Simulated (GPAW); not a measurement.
An input for GPAW 26.7.0 (KF (Pm-3m)):

```python
import json
import numpy as np
from gpaw.mpi import world
from gpaw.response.g0w0 import G0W0

gw = G0W0('full.gpw',
    filename='gw',
    kpts=[0, 7],
    bands=(6, 10),
    ecut=125,
    nbands=109,
    integrate_gamma='WS',
    ppa=True)
gw.calculate()
res = {mode: {k: v for k, v in r.items() if k != 'sigma_eskwn'}
       for mode, r in gw.all_results.items()}

if world.rank == 0:
    with open('result.json', 'w') as f:
        json.dump(res, f, default=lambda x: x.tolist())
```

```sh
mpirun -n 4 gpaw python run.py
```

The stored states that it reads are on a 4×4×4 mesh. Symmetry: Pm-3m, No. 221, cubic system. The conventional cell has a = 3.259 Å, b = 3.259 Å, c = 3.259 Å, α = 90.00°, β = 90.00°, γ = 90.00°. Nearest to K lie 8 F at 2.82 Å. F has 8 K at 2.82 Å nearest. Farther neighbours and most contacts between anions are not listed.

Question: How long will it take on 4 MPI ranks of Arm Neoverse V1, shared host, and how much memory?

It took 17 s; on shared hardware allow 8.6 s to 34 s. Peak host memory was 0.95 GiB.

The screening grows as filled bands × empty bands × pairs of k points, times the square of the screening basis for the matrix.

[Paths, hosts, dates, memory and timing lines, banners, echoed tables and standing remarks are left out of the program output.]

[Logs are printed without paths, hosts, clocks, repeated set-up lines and the standing remarks that a program may print on its own settings, such as how far it seeks lower states.]

[Runs of the session that timed out or met a known fault of the program may be left out.]

[Hosts, paths, dates, database ids (printed as entryN), source tags and the programs' standing remarks are cut or masked in the printed files.]
